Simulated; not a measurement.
An input for the program (Sr2TaGaO6 (I4/m)):

```yaml
crystal:
  lattice:
    - [-2.787695, 2.787695, 3.94745]
    - [2.787695, -2.787695, 3.94745]
    - [2.787695, 2.787695, -3.94745]
  atoms:
    - { symbol: Sr, position: [0.75, 0.25, 0.5] }
    - { symbol: Sr, position: [0.25, 0.75, 0.5] }
    - { symbol: Ta, position: [0.5, 0.5, 0.0] }
    - { symbol: Ga, position: [0.0, 0.0, 0.0] }
    - { symbol: O, position: [0.2499, 0.2499, 0.0] }
    - { symbol: O, position: [0.7501, 0.7501, 0.0] }
    - { symbol: O, position: [0.2327, 0.2671, 0.4998] }
    - { symbol: O, position: [0.2671, 0.7673, 0.0344] }
    - { symbol: O, position: [0.7673, 0.7329, 0.5002] }
    - { symbol: O, position: [0.7329, 0.2327, 0.9656] }
kpoints:
  mp_grid: { grid: [6, 6, 6] }
  band_path:
    path:
      - [0.0, 0.0, 0.0]
      - [0.0, 0.0, 0.5]
      - [0.25, 0.25, 0.25]
      - [0.0, 0.5, 0.0]
      - [0.5, 0.5, -0.5]
      - [0.37468013, 0.62531987, -0.37468013]
      - [-0.37468013, 0.37468013, 0.37468013]
      - [-0.24936026, 0.24936026, 0.5]
    npoints: 1
hamiltonian:
  xc: hse06
  pseudopotentials: { kind: paw, paw: { folder: soft_1 } }
scf:
  occupations: { method: fixed }
  n_extra_bands: 7
output:
  eigenvalues: true
```

```sh
dft run input.yaml --threads 24 --pin off --max-ram 82944MiB --backend cuda --events-out ev --progress --plain --runs-dir out --devices 1 --max-vram 78GiB
```

**Question.** Estimate wall time and host memory on 1 × NVIDIA GB200 (shared by 2 runs) with 24 threads of Arm Neoverse V2, shared host.

It took 16 s; on shared hardware allow 8.1 s to 32 s. Peak host memory was 2.2 GiB. The sizes that set the cost: 2421 plane waves a state, 36 irreducible k points and 17 SCF cycles.

Exact exchange couples every pair of k points and filled bands, so it costs far more than a semilocal run.

[Paths, hosts, dates, memory and timing lines, banners, echoed tables and standing remarks are left out of the program output.]

[Logs are printed without paths, hosts, clocks, repeated set-up lines and the standing remarks that a program may print on its own settings, such as how far it seeks lower states.]

[Runs of the session that timed out or met a known fault of the program may be left out.]

[Cells called generated may have been cut or substituted from an entry of the Crystallography Open Database or the Materials Project.]

[Hosts, paths, dates, database ids (printed as entryN), source tags and the programs' standing remarks are cut or masked in the printed files.]
